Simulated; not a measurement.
Entries from a set of simulations; values are calculated unless marked as measured.

```json
{"subject": "Li3BrO (Pm-3m): phonons and vibrational spectra", "lattice_ang": [[3.9361, 0.0, 0.0], [0.0, 3.9361, 0.0], [0.0, 0.0, 3.9361]], "atoms": [["Li", 0.5, 0.0, 0.0], ["Li", 0.0, 0.5, 0.0], ["Li", 0.0, 0.0, 0.5], ["Br", 0.5, 0.5, 0.5], ["O", 0.0, 0.0, 0.0]], "method": "DFT PBEsol, scalar-relativistic, plane waves, PAW; PAW set soft_1", "program": "unnamed code", "settings_of_one_run": "cutoff 420 eV, 8×8×8 k-mesh, 4×4×4 q-mesh, fixed occupations, PAW set soft 1", "cost": "2 runs, 6.9 min in all on 4 threads of Arm Neoverse V1, shared host (the runs of this entry)", "notes": "The PAW files were made for PBE and serve the other functionals too. With the macroscopic field of the longitudinal modes the top of the zone-centre spectrum lies at 580 cm⁻¹, against 470 cm⁻¹ without it. These are harmonic frequencies at zero temperature: anharmonic shifts, linewidths and thermal expansion are left out.", "results": {"space_group_within_0p01_a": "Pm-3m", "volume_per_atom": "12.2 Å³", "gap_on_the_k_mesh": "4.32 eV", "highest_optical_mode_at_the_zone_centre_no_lo_to_term": "470 cm⁻¹", "top_of_the_zone_centre_spectrum_with_the_field": "580 cm⁻¹", "lowest_optical_zone_centre_mode": "164 cm⁻¹", "mean_high_frequency_dielectric_constant": "3.70", "mean_static_dielectric_constant": "11.7", "largest_born_charge_third_of_the_trace": "-2.18 e", "lowest_mode_on_the_q_mesh_acoustic_modes_at_gamma_apart": "71.3 cm⁻¹", "highest_frequency_on_the_path_or_at_a_solved_wavevector": "580 cm⁻¹", "zero_point_energy_per_atom": "54.4 meV", "heat_capacity_at_300_k": "20.8 J/(mol atoms K)", "vibrational_entropy_at_300_k": "22.4 J/(mol atoms K)", "debye_temperature_second_moment": "602 K", "imaginary_modes_on_the_4x4x4_q_mesh": "none"}}
```

[Logs are printed without paths, hosts, clocks, repeated set-up lines and the standing remarks that a program may print on its own settings, such as how far it seeks lower states.]

[Hosts, paths, dates, database ids (printed as entryN), source tags and the programs' standing remarks are cut or masked in the printed files.]
